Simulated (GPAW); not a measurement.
# C: what the settings do to the optical spectrum, part 2 of 2

Settings are changed, step by step, from a base run on C.

GPAW 26.7.0; DFT, LDA, plane-wave PAW (GPAW data sets), scalar-relativistic, RPA, optical limit.

So far, electronic dielectric constant ε∞, mean over x, y and z (by symmetry where fewer were run): step 4 (dielectric function, RPA) 5.81.

### Step 8. Scissors of 1 eV

A scissors shift moves all empty bands up rigidly, as a cheap stand-in for the quasiparticle correction.

Contents of df.py:

```python
from gpaw.response.df import DielectricFunction

df = DielectricFunction('full.gpw', frequencies={'type': 'nonlinear', 'domega0': 0.03, 'omega2': 8},
                        ecut=80,
                        eta=0.1,
                        nbands=13,
                        eshift=1,
                        txt='df.txt')
for direction in ['x']:
    df.get_dielectric_function(xc='RPA', direction=direction, filename=f'df_{direction}.csv')
```

The run is started by

```sh
> OMP_NUM_THREADS=1 python df.py
```

Numbers of over 12 decimals in the logs are rounded to 6 here.

Log:

```text
Using integrator: PointIntegrator
NonLinearFrequencyDescriptor(from 0.000 to 64.819 eV, 497 points)
Nonperiodic BCs:  [False False False]
Using integrator: PointIntegrator
NonLinearFrequencyDescriptor(from 0.000 to 64.819 eV, 497 points)
Nonperiodic BCs:  [False False False]

Calculating chi0 body with:
    Ground state adapter containing:
    Number of spins: 1
    Number of kpoints: 5832
    Number of irreducible kpoints: 195
    Number of completely occupied states: 4
    Number of partially occupied states: 4

    Linear response parametrization:
    q_c: [0.0, 0.0, 0.0]
[...]
Calculating chi0 optical extensions with:
    Ground state adapter containing:
    Number of spins: 1
    Number of kpoints: 5832
    Number of irreducible kpoints: 195
    Number of completely occupied states: 4
    Number of partially occupied states: 4

    Linear response parametrization:
    Number of frequency points: 497
    Planewave cutoff: 80.0
    Number of bands: 13
    Number of planewaves: 15
    Broadening (eta): 0.1
Integrating chi0 head and wings.

Symmetries of q_c:
    Direct symmetries (Uq -> q): 24
    Indirect symmetries (TUq -> q): 24
In total 48 allowed symmetries.

195 groups of equivalent kpoints. 96.656379% reduction.

Integral kind: spectral function wings
```

The job ended after 2.9 s (1 thread of Arm Neoverse V2, shared host; peak memory 0.16 GiB).

Numbers from this step:

| Quantity | Value |
| --- | --- |
| electronic dielectric constant ε∞, mean over x, y and z (by symmetry where fewer were run) | 5.414 |
| main peak of Im epsilon, first axis | 12.58 eV |

The Im ε has structure finer than the step of the table below, so its rows give means over 1 eV, whole bins alone (the curve runs from 0 to 25.0 eV). Peaks (eV: height): base run 11.0: 22.4, 11.6: 24.9, 13.2: 9.80; scissors of 1 eV 11.9: 22.1, 12.6: 25.2, 14.1: 9.72.

The runs together. Im ε against photon energy; means over each step:

```csv
photon energy (eV),base run,scissors of 1 eV
1,0.00906,0.00663
2,0.0197,0.0141
3,0.0345,0.0236
4,0.0611,0.0377
5,0.177,0.0637
6,1.63,0.179
7,2.96,1.64
8,3.81,2.97
9,5.06,3.82
10,7.58,5.06
11,17.7,7.60
12,12.4,17.6
13,7.87,12.5
14,5.48,7.88
15,4.03,5.49
16,3.93,4.03
17,2.26,3.93
18,1.94,2.26
19,1.45,1.93
20,0.894,1.45
21,1.06,0.896
22,1.06,1.06
23,1.03,1.07
24,0.981,1.03
```

ε∞ goes from 5.81 to 5.41 and the main peak goes from 11.6 to 12.6 eV, at about the same cost with the bands' step included (this step alone took 2.9 s, against 2.9 s).

### Step 9. Fewer bands

Transitions reach only as high as the empty bands summed, and the bands left out also lower the static response.

Changes to df.py since step 8:

```diff
@@ -5,4 +5,3 @@
                         eta=0.1,
-                        nbands=13,
-                        eshift=1,
+                        nbands=7,
                         txt='df.txt')
```

The run is started by

```sh
> OMP_NUM_THREADS=1 python df.py
```

Log:

```text
Using integrator: PointIntegrator
NonLinearFrequencyDescriptor(from 0.000 to 38.041 eV, 428 points)
Nonperiodic BCs:  [False False False]
Using integrator: PointIntegrator
NonLinearFrequencyDescriptor(from 0.000 to 38.041 eV, 428 points)
Nonperiodic BCs:  [False False False]

Calculating chi0 body with:
    Ground state adapter containing:
    Number of spins: 1
    Number of kpoints: 5832
    Number of irreducible kpoints: 195
    Number of completely occupied states: 4
    Number of partially occupied states: 4

    Linear response parametrization:
    q_c: [0.0, 0.0, 0.0]
[...]
Calculating chi0 optical extensions with:
    Ground state adapter containing:
    Number of spins: 1
    Number of kpoints: 5832
    Number of irreducible kpoints: 195
    Number of completely occupied states: 4
    Number of partially occupied states: 4

    Linear response parametrization:
    Number of frequency points: 428
    Planewave cutoff: 80.0
    Number of bands: 7
    Number of planewaves: 15
    Broadening (eta): 0.1
Integrating chi0 head and wings.

Symmetries of q_c:
    Direct symmetries (Uq -> q): 24
    Indirect symmetries (TUq -> q): 24
In total 48 allowed symmetries.

195 groups of equivalent kpoints. 96.656379% reduction.

Integral kind: spectral function wings
```

Run time: 2.3 s. Hardware: 1 thread; peak memory 0.16 GiB.

This step gave:

| Property | Result |
| --- | --- |
| electronic dielectric constant ε∞, mean over x, y and z (by symmetry where fewer were run) | 5.473 |
| main peak of Im epsilon, first axis | 11.59 eV |

The runs together. Im ε against photon energy; read off at these points:

```csv
photon energy (eV),base run,fewer bands
0.0,0,0
1.0,0.00900,0.00887
2.0,0.0195,0.0193
3.0,0.0341,0.0337
4.0,0.0596,0.0591
5.0,0.137,0.136
6.0,2.11,2.11
7.0,2.87,2.88
8.0,3.92,3.92
9.0,4.97,4.97
10.0,8.03,8.03
11.0,21.9,21.9
11.6,24.6,24.8
12.0,9.16,9.27
13.0,8.93,8.99
13.2,9.58,9.66
14.0,4.97,4.82
15.0,4.25,3.71
16.0,4.29,3.46
17.0,2.13,1.70
18.0,1.86,-
19.0,1.27,-
20.0,0.776,-
21.0,1.02,-
22.0,1.05,-
23.0,1.06,-
24.0,0.913,-
```

ε∞ goes from 5.81 to 5.47 and the main peak stays at 11.6 eV, at about the same cost with the bands' step included (this step alone took 2.3 s, against 2.9 s).

### Step 10. The ladder

Missteps, static runs and runs along another axis are left out of this table.

Times include the step that made the bands; memory is that of the last step alone.

Times are for 1 thread of Arm Neoverse V2, shared host. Results by setting:

```csv
no.,run,"electronic dielectric constant ε∞, mean over x, y and z (by symmetry where fewer were run)","main peak of Im epsilon, first axis (eV)",time,memory (GiB)
1,"dielectric function, RPA",5.809,11.58,18 s,0.16
2,"long-range kernel, α = 0.35 with scissors of 1 eV",6.036,11.79,18 s,0.16
3,bootstrap kernel with scissors of 0.5 eV,6.430,11.23,18 s,0.16
4,scissors of 1 eV,5.414,12.58,18 s,0.16
5,fewer bands,5.473,11.59,18 s,0.16
```

### Step 11. Summary of results

```
electronic dielectric constant ε∞, mean over x, y and z (by symmetry where fewer were run) (RPA) : 5.81
main peak of Im epsilon, first axis                                                              : 11.6 eV
```

What this shows: ε∞, missteps apart, moves most in “bootstrap kernel with scissors of 0.5 eV” (+11 %), “scissors of 1 eV” (-7 %) and “fewer bands” (-6 %). On the mesh the gap is 4.11 eV and the least direct gap 5.55 eV, so on this mesh the band edges lie at different points. Across the runs of step 10 the electronic dielectric constant ε∞, mean over x, y and z (by symmetry where fewer were run) runs from 5.41 (scissors of 1 eV) to 6.43 (bootstrap kernel with scissors of 0.5 eV). In the base spectrum excitons and phonon-assisted transitions are missing; LDA gaps are as a rule too small, which pulls the onset down and ε∞ up. Long-range and bootstrap kernels model the attraction of electron and hole only roughly. The sum runs over mesh points, so small or evenly spaced maxima can still be ripples of the mesh.

[Machine, clock and banner lines and Python warnings are left out of the logs.]

[Logs are printed without paths, hosts, clocks, repeated set-up lines and the standing remarks that a program may print on its own settings, such as how far it seeks lower states.]

[Hosts, paths, dates, database ids (printed as entryN), source tags and the programs' standing remarks are cut or masked in the printed files.]
